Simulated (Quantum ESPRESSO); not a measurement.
# The valence band of MgSe as photoemission sees it, part 12 of 18

Wanted: projected DOS of MgSe, weighted into photoemission and X-ray emission spectra, at several levels of theory.

Quantum ESPRESSO 7.5; DFT, PBEsol, plane waves, ultrasoft GBRV pseudopotentials, scalar-relativistic (the session's first sound run).

So far. Step 6 (With spin–orbit coupling: self-consistent run): The run ends at a pressure of 0.06 GPa. Step 10 (Another volume: self-consistent run): The run ends at a pressure of 2.83 GPa.

The database entry behind the starting cell differs from later determinations by our own check (0.1 to 0.3 % short, probably kX units), so it need not match the best structure at ambient conditions.

### 13. Another volume: bands

The bands are solved at chosen points on the fixed potential.

The input, bands.in:

```
&control
  calculation = 'bands'
  prefix = 'pes'
  outdir = './tmp'
  pseudo_dir = './pp'
  verbosity = 'high'
/
&system
  ibrav = 0
  nat = 2
  ntyp = 2
  ecutwfc = 40.0
  ecutrho = 200.0
  occupations = 'smearing'
  nbnd = 16
  smearing = 'fd'
  degauss = 0.00147
/
&electrons
  conv_thr = 1.2e-08
  mixing_beta = 0.5
  electron_maxstep = 120
  diago_full_acc = .true.
/
ATOMIC_SPECIES
Se 78.9710 se_pbesol_v1.uspp.F.UPF
Mg 24.3050 mg_pbesol_v1.4.uspp.F.UPF
CELL_PARAMETERS angstrom
 0.000000000 2.688664403 2.688664403
 2.688664403 0.000000000 2.688664403
 2.688664403 2.688664403 0.000000000
ATOMIC_POSITIONS crystal
Se 0.500000000 0.500000000 0.500000000
Mg 0.000000000 0.000000000 0.000000000
K_POINTS crystal
92
 0.00000000 0.00000000 0.00000000 1
 0.03333333 0.00000000 0.03333333 1
 0.06666667 0.00000000 0.06666667 1
 0.10000000 0.00000000 0.10000000 1
 0.13333333 0.00000000 0.13333333 1
 0.16666667 0.00000000 0.16666667 1
 ! [... 84 more points ...]
 0.50000000 0.01666667 0.51666667 1
 0.50000000 0.00000000 0.50000000 1
```

Started as:

```bash
> OMP_NUM_THREADS=1 mpirun -n 4 pw.x -nk 4 -in bands.in > bands.out
```

What it wrote:

```text
[banner, memory and clock lines left out]
Program PWSCF v.7.5 starts

          URL

     Atomic positions and unit cell read from directory:
     ./tmp/pes.save/

     Message from routine setup:
     using ibrav=0 with symmetry is DISCOURAGED, use correct ibrav instead

     G-vector sticks info

     bravais-lattice index     =            0
     lattice parameter (alat)  =       7.1854  a.u.
     unit-cell volume          =     262.3230 (a.u.)^3
     number of atoms/cell      =            2
     number of atomic types    =            2
     number of electrons       =        16.00
     number of Kohn-Sham states=           16
     kinetic-energy cutoff     =      40.0000  Ry
     charge density cutoff     =     200.0000  Ry
     Exchange-correlation= SLA  PW   PSX  PSC
                           (   1   4  10   8   0   0   0)

     celldm(1)=   7.185392  celldm(2)=   0.000000  celldm(3)=   0.000000
     celldm(4)=   0.000000  celldm(5)=   0.000000  celldm(6)=   0.000000

     crystal axes: (cart. coord. in units of alat)
               a(1) = (   0.000000   0.707107   0.707107 )
               a(2) = (   0.707107   0.000000   0.707107 )
               a(3) = (   0.707107   0.707107   0.000000 )

     reciprocal axes: (cart. coord. in units 2 pi/alat)
               b(1) = ( -0.707107  0.707107  0.707107 )
               b(2) = (  0.707107 -0.707107  0.707107 )
               b(3) = (  0.707107  0.707107 -0.707107 )

     PseudoPot. # 1 for Se read from file:
     ./pp/se_pbesol_v1.uspp.F.UPF
     Pseudo is Ultrasoft + core correction, Zval =  6.0
     Generated by new atomic code, or converted to UPF format
     Using radial grid of  877 points,  6 beta functions with:
                l(1) =   0
                l(2) =   0
                l(3) =   1
                l(4) =   1
                l(5) =   2
                l(6) =   2
     Q(r) pseudized with  8 coefficients,  rinner =    1.300   1.300   1.300
                                                       1.300   1.300

     PseudoPot. # 2 for Mg read from file:
     ./pp/mg_pbesol_v1.4.uspp.F.UPF
     Pseudo is Ultrasoft, Zval = 10.0
     Generated by new atomic code, or converted to UPF format
     Using radial grid of  821 points,  7 beta functions with:
                l(1) =   0
                l(2) =   0
                l(3) =   0
                l(4) =   1
                l(5) =   1
                l(6) =   2
                l(7) =   2
     Q(r) pseudized with  8 coefficients,  rinner =    1.200   1.200   1.200
                                                       1.200   1.200

     atomic species   valence    mass     pseudopotential
     Se                6.00    78.97100     Se( 1.00)
     Mg               10.00    24.30500     Mg( 1.00)

     48 Sym. Ops., with inversion, found

                                    s                        frac. trans.

      isym =  1     identity

 cryst.   s( 1) = (     1          0          0      )
                  (     0          1          0      )
                  (     0          0          1      )

 cart.    s( 1) = (  1.0000000 -0.0000000  0.0000000 )
                  ( -0.0000000  1.0000000  0.0000000 )
                  ( -0.0000000  0.0000000  1.0000000 )

      isym =  2     180 deg rotation - cart. axis [0,0,1]

 cryst.   s( 2) = (     0          1         -1      )
                  (     1          0         -1      )
                  (     0          0         -1      )

 cart.    s( 2) = ( -1.0000000  0.0000000  0.0000000 )
                  (  0.0000000 -1.0000000  0.0000000 )
                  (  0.0000000 -0.0000000  1.0000000 )

      isym =  3     180 deg rotation - cart. axis [0,1,0]

 cryst.   s( 3) = (     0         -1          1      )
                  (     0         -1          0      )
                  (     1         -1          0      )

 cart.    s( 3) = ( -1.0000000 -0.0000000 -0.0000000 )
                  (  0.0000000  1.0000000 -0.0000000 )
                  (  0.0000000  0.0000000 -1.0000000 )

      isym =  4     180 deg rotation - cart. axis [1,0,0]

 cryst.   s( 4) = (    -1          0          0      )
                  (    -1          0          1      )
                  (    -1          1          0      )

 cart.    s( 4) = (  1.0000000  0.0000000 -0.0000000 )
                  ( -0.0000000 -1.0000000 -0.0000000 )
                  ( -0.0000000 -0.0000000 -1.0000000 )

      isym =  5     180 deg rotation - cart. axis [1,1,0]

 cryst.   s( 5) = (    -1          0          1      )
[...]
cart.    s( 5) = ( -0.0000000  1.0000000 -0.0000000 )
[...]
isym =  6     180 deg rotation - cart. axis [1,-1,0]

 cryst.   s( 6) = (     0         -1          0      )
[...]
cart.    s( 6) = (  0.0000000 -1.0000000 -0.0000000 )
[...]
isym =  7      90 deg rotation - cart. axis [0,0,-1]

 cryst.   s( 7) = (     0          1          0      )
[...]
cart.    s( 7) = (  0.0000000  1.0000000  0.0000000 )
[...]
isym =  8      90 deg rotation - cart. axis [0,0,1]

 cryst.   s( 8) = (     1          0         -1      )
[...]
cart.    s( 8) = ( -0.0000000 -1.0000000  0.0000000 )
[...]
isym =  9     180 deg rotation - cart. axis [1,0,1]

 cryst.   s( 9) = (    -1          1          0      )
[...]
cart.    s( 9) = (  0.0000000  0.0000000  1.0000000 )
[...]
isym = 10     180 deg rotation - cart. axis [-1,0,1]

 cryst.   s(10) = (     0          0         -1      )
[...]
cart.    s(10) = ( -0.0000000  0.0000000 -1.0000000 )
[...]
isym = 11      90 deg rotation - cart. axis [0,1,0]

 cryst.   s(11) = (     0          0          1      )
[...]
cart.    s(11) = ( -0.0000000 -0.0000000  1.0000000 )
[...]
isym = 12      90 deg rotation - cart. axis [0,-1,0]

 cryst.   s(12) = (     1         -1          0      )
[...]
cart.    s(12) = (  0.0000000 -0.0000000 -1.0000000 )
[...]
isym = 13     180 deg rotation - cart. axis [0,1,1]

 cryst.   s(13) = (     1          0          0      )
[...]
cart.    s(13) = ( -1.0000000  0.0000000 -0.0000000 )
[...]
isym = 14     180 deg rotation - cart. axis [0,1,-1]

 cryst.   s(14) = (    -1          0          0      )
[...]
cart.    s(14) = ( -1.0000000 -0.0000000  0.0000000 )
[...]
isym = 15      90 deg rotation - cart. axis [-1,0,0]

[...]
k(   92) = (   0.5000000   0.0000000   0.5000000), wk =   0.0217391

     Dense  grid:    12507 G-vectors     FFT dimensions: (  36,  36,  36)

     Smooth grid:     8873 G-vectors     FFT dimensions: (  30,  30,  30)

     Dynamical RAM for                 wfc:       0.27 MB

     Dynamical RAM for     wfc (w. buffer):       0.27 MB

     Dynamical RAM for           str. fact:       0.38 MB

     Dynamical RAM for           local pot:       0.00 MB

     Dynamical RAM for          nlocal pot:       0.63 MB

     Dynamical RAM for                qrad:       3.03 MB

     Dynamical RAM for          rho,v,vnew:       1.64 MB

     Dynamical RAM for           G-vectors:       0.78 MB

     Dynamical RAM for          h,s,v(r/c):       0.05 MB

     Dynamical RAM for          <psi|beta>:       0.01 MB

     Dynamical RAM for                 psi:       0.55 MB

     Dynamical RAM for                hpsi:       0.55 MB

     Dynamical RAM for                spsi:       0.55 MB

     Dynamical RAM for      wfcinit/wfcrot:       0.55 MB

     Dynamical RAM for           addusdens:       9.97 MB

     The potential is recalculated from file :
     ./tmp/pes.save/charge-density

     Starting wfcs are    9 randomized atomic wfcs +    7 random wfcs

     Band Structure Calculation
     Davidson diagonalization with overlap

     Computing kpt #:     1  of    23 on this pool

     Computing kpt #:     2  of    23 on this pool

     Computing kpt #:     3  of    23 on this pool

     Computing kpt #:     4  of    23 on this pool

     Computing kpt #:     5  of    23 on this pool

     Computing kpt #:     6  of    23 on this pool

     Computing kpt #:     7  of    23 on this pool

     Computing kpt #:     8  of    23 on this pool

     Computing kpt #:     9  of    23 on this pool

     Computing kpt #:    10  of    23 on this pool

     Computing kpt #:    11  of    23 on this pool

     Computing kpt #:    12  of    23 on this pool

     Computing kpt #:    13  of    23 on this pool

     Computing kpt #:    14  of    23 on this pool

     Computing kpt #:    15  of    23 on this pool

     Computing kpt #:    16  of    23 on this pool

     Computing kpt #:    17  of    23 on this pool

     Computing kpt #:    18  of    23 on this pool

     Computing kpt #:    19  of    23 on this pool

     Computing kpt #:    20  of    23 on this pool

     Computing kpt #:    21  of    23 on this pool

     Computing kpt #:    22  of    23 on this pool

     Computing kpt #:    23  of    23 on this pool

     ethr =  7.50E-11,  avg # of iterations = 56.0

     End of band structure calculation

          k = 0.0000 0.0000 0.0000 (  1139 PWs)   bands (ev):

   -68.3122 -35.2700 -35.2700 -35.2700  -6.6039   6.6061   6.6061   6.6061
     9.3827  13.9323  13.9323  13.9323  16.6458  16.6458  17.4421  18.0757

          k = 0.0000 0.0471-0.0000 (  1119 PWs)   bands (ev):

   -68.3122 -35.2700 -35.2700 -35.2700  -6.5900   6.4754   6.5752   6.5752
     9.5305  13.8251  13.9902  13.9902  16.2476  16.6651  17.5947  18.1103

          k = 0.0000 0.0943-0.0000 (  1127 PWs)   bands (ev):

   -68.3122 -35.2702 -35.2701 -35.2701  -6.5485   6.1470   6.4861   6.4861
     9.9069  13.5486  14.1588  14.1588  15.5257  16.7231  18.0077  18.2152

          k =-0.0000 0.1414 0.0000 (  1127 PWs)   bands (ev):

   -68.3122 -35.2704 -35.2702 -35.2702  -6.4803   5.7226   6.3489   6.3489
    10.3979  13.1835  14.4251  14.4251  14.7761  16.8191  18.3932  18.3932

          k =-0.0000 0.1886 0.0000 (  1134 PWs)   bands (ev):

   -68.3122 -35.2706 -35.2703 -35.2703  -6.3872   5.2648   6.1771   6.1771
    10.9056  12.7883  14.0949  14.7703  14.7703  16.9525  18.6487  18.6487

          k = 0.0000 0.2357-0.0000 (  1130 PWs)   bands (ev):

   -68.3122 -35.2710 -35.2704 -35.2704  -6.2713   4.8047   5.9845   5.9845
    11.2941  12.3953  13.6092  15.1740  15.1740  17.1219  18.9877  18.9877

          k =-0.0000 0.2828 0.0000 (  1114 PWs)   bands (ev):

   -68.3121 -35.2714 -35.2706 -35.2706  -6.1359   4.3585   5.7835   5.7835
    11.3320  12.0219  13.5475  15.6165  15.6165  17.3256  19.4161  19.4161

          k =-0.0000 0.3300 0.0000 (  1118 PWs)   bands (ev):

   -68.3121 -35.2718 -35.2707 -35.2707  -5.9849   3.9356   5.5841   5.5841
    10.9915  11.6774  13.9374  16.0806  16.0806  17.5609  19.9385  19.9385

          k = 0.0000 0.3771-0.0000 (  1114 PWs)   bands (ev):

[...]
k = 0.0000 0.4243-0.0000 (  1118 PWs)   bands (ev):

[...]
k = 0.0000 0.4714-0.0000 (  1118 PWs)   bands (ev):

[...]
k =-0.0000 0.5185 0.0000 (  1110 PWs)   bands (ev):

[...]
k =-0.0000 0.5657 0.0000 (  1110 PWs)   bands (ev):

[...]
k =-0.0000 0.6128 0.0000 (  1110 PWs)   bands (ev):

[...]
k = 0.0000 0.6600-0.0000 (  1114 PWs)   bands (ev):

[...]
k = 0.0000 0.7071 0.0000 (  1106 PWs)   bands (ev):

[...]
k = 0.0118 0.7071 0.0118 (  1114 PWs)   bands (ev):

[...]
k = 0.0236 0.7071 0.0236 (  1118 PWs)   bands (ev):

[...]
k = 0.0354 0.7071 0.0354 (  1124 PWs)   bands (ev):

[...]
k = 0.0471 0.7071 0.0471 (  1128 PWs)   bands (ev):

[...]
k = 0.0589 0.7071 0.0589 (  1128 PWs)   bands (ev):

[...]
k = 0.0707 0.7071 0.0707 (  1126 PWs)   bands (ev):

[...]
k = 0.0825 0.7071 0.0825 (  1126 PWs)   bands (ev):

[...]
k = 0.0943 0.7071 0.0943 (  1126 PWs)   bands (ev):

[...]
k = 0.1061 0.7071 0.1061 (  1126 PWs)   bands (ev):

[...]
k = 0.1179 0.7071 0.1179 (  1130 PWs)   bands (ev):

[...]
k = 0.1296 0.7071 0.1296 (  1124 PWs)   bands (ev):

[...]
k = 0.1414 0.7071 0.1414 (  1128 PWs)   bands (ev):

[...]
k = 0.1532 0.7071 0.1532 (  1128 PWs)   bands (ev):

[...]
k = 0.1650 0.7071 0.1650 (  1135 PWs)   bands (ev):

[...]
k = 0.4596 0.4596-0.0000 (  1127 PWs)   bands (ev):

[...]
k = 0.4243 0.4243-0.0000 (  1123 PWs)   bands (ev):

[...]
k = 0.2121 0.2121-0.0000 (  1115 PWs)   bands (ev):

[...]
k = 0.1061 0.1061-0.0000 (  1123 PWs)   bands (ev):

[...]
k = 0.3536 0.6835 0.0236 (  1128 PWs)   bands (ev):

[...]
k = 0.3536 0.7071 0.0000 (  1124 PWs)   bands (ev):

[...]
k = 0.3300 0.7071 0.0000 (  1124 PWs)   bands (ev):

[...]
k = 0.3064 0.7071 0.0000 (  1126 PWs)   bands (ev):

[...]
k = 0.2828 0.7071 0.0000 (  1130 PWs)   bands (ev):

[...]
k = 0.2593 0.7071 0.0000 (  1122 PWs)   bands (ev):

[...]
k = 0.2357 0.7071-0.0000 (  1126 PWs)   bands (ev):

[...]
10.2821  12.2818  14.9553  16.1805  19.5260  20.7671  21.5446  23.1378

          k = 0.2121 0.7071-0.0000 (  1122 PWs)   bands (ev):

   -68.3120 -35.2735 -35.2721 -35.2717  -4.9938   2.4398   3.8786   4.1345
     9.9994  11.9549  15.3586  16.5756  19.4484  20.9467  21.4624  23.0836

          k = 0.1886 0.7071-0.0000 (  1126 PWs)   bands (ev):

   -68.3120 -35.2736 -35.2720 -35.2717  -4.9981   2.3636   4.0174   4.2095
     9.7236  11.6486  15.7788  16.9555  19.3790  21.1405  21.3598  23.0304

          k = 0.1650 0.7071 0.0000 (  1122 PWs)   bands (ev):

   -68.3120 -35.2736 -35.2720 -35.2717  -5.0025   2.2959   4.1519   4.2902
     9.4612  11.3656  16.2109  17.3137  19.3177  21.2324  21.3499  22.9803

          k = 0.1414 0.7071 0.0000 (  1124 PWs)   bands (ev):

   -68.3120 -35.2737 -35.2719 -35.2717  -5.0067   2.2369   4.2792   4.3738
[... further rows ...]
```

Wall time 8.6 s (4 MPI ranks of Arm Neoverse V2, shared host).

This step gave:

```yaml
gap_on_the_path: 1.829 eV
least_direct_gap_on_the_path: 2.777 eV
```

The electronic bands at the labelled points (eV, zero at the valence-band maximum; v1 is the highest filled band, c1 the lowest empty one):

| point | v4 | v3 | v2 | v1 | c1 | c2 |
| --- | --- | --- | --- | --- | --- | --- |
| Γ | -13.21 | 0.00 | 0.00 | 0.00 | 2.78 | 7.33 |
| 0.53 of the way | -12.43 | -3.06 | -1.21 | -1.21 | 3.90 | 4.76 |
| X | -11.63 | -4.53 | -1.91 | -1.91 | 1.83 | 3.72 |
| 0.53 of the way | -11.62 | -4.39 | -2.61 | -1.80 | 2.37 | 4.50 |
| U | -11.63 | -4.02 | -3.54 | -1.54 | 3.03 | 6.25 |
| jump to K | -11.63 | -4.02 | -3.54 | -1.54 | 3.03 | 6.25 |
| 0.47 of the way | -12.37 | -3.58 | -1.88 | -0.38 | 5.39 | 6.57 |
| Γ | -13.21 | 0.00 | 0.00 | 0.00 | 2.78 | 7.33 |
| 0.53 of the way | -12.62 | -3.39 | -0.39 | -0.39 | 4.13 | 6.96 |
| L | -11.98 | -5.22 | -0.64 | -0.64 | 3.75 | 6.10 |
| 0.47 of the way | -11.81 | -4.75 | -2.25 | -1.22 | 4.86 | 5.29 |
| W | -11.59 | -3.54 | -3.54 | -2.70 | 4.68 | 7.07 |
| 0.47 of the way | -11.60 | -4.24 | -2.59 | -2.40 | 3.12 | 5.04 |
| X | -11.63 | -4.53 | -1.91 | -1.91 | 1.83 | 3.72 |

The electronic bands as a text plot (rows in eV, shown from -8.0 to 3.7 only):

```
    3.5 | +     +    +    ++         +   +
    3.0 |+       +       +            +++                    +
    2.5 |         +    ++                                     +
    2.0 |          ++++                                        ++
    1.5 |
    1.0 |
    0.5 |
    0.1 |**                      *********
   -0.4 | ****                 **  ***  * *********
   -0.9 |  *  *             ***  ** *    *        ****
   -1.4 |   *  ***       ***                        * **
   -1.9 |    *    *******       *  *      *          *  *      **
   -2.4 |              *      **  *        *          *  *  ***
   -2.9 |     **        *    *   *          *          *  ***
   -3.4 |       *        * **   *                       ****
   -3.8 |        **      ***  **             *           * **
   -4.3 |          ******   **                *        **    ****
   -4.8 |                                      **   ***
   -5.3 |                                        ***
   -5.8 |
   -6.3 |
   -6.8 |
   -7.3 |
   -7.8 |
         Γ           X  U|K            Γ         L        W     X
```

The two runs compared:

| quantity | this run | base run | difference |
| --- | --- | --- | --- |
| gap on the path (eV) | 1.8294 | 1.7668 | 0.0626 |
| least direct gap on the path (eV) | 2.7766 | 2.4981 | 0.279 |

The two runs differ clearly in the least direct gap on the path: 2.78 eV against 2.50 eV.

(Part 12 of 18 ends here.)

[Logs are printed without paths, hosts, clocks, repeated set-up lines and the standing remarks that a program may print on its own settings, such as how far it seeks lower states.]

[Hosts, paths, dates, database ids (printed as entryN), source tags and the programs' standing remarks are cut or masked in the printed files.]

[Maps of the electrostatic potential energy from the unnamed code leave out the sawtooth potential of an applied field or a dipole correction, so their vacuum need not be flat; work functions include it.]

[Peak lists hold at most the 14 tallest peaks of each spectrum; further lines can be left out.]
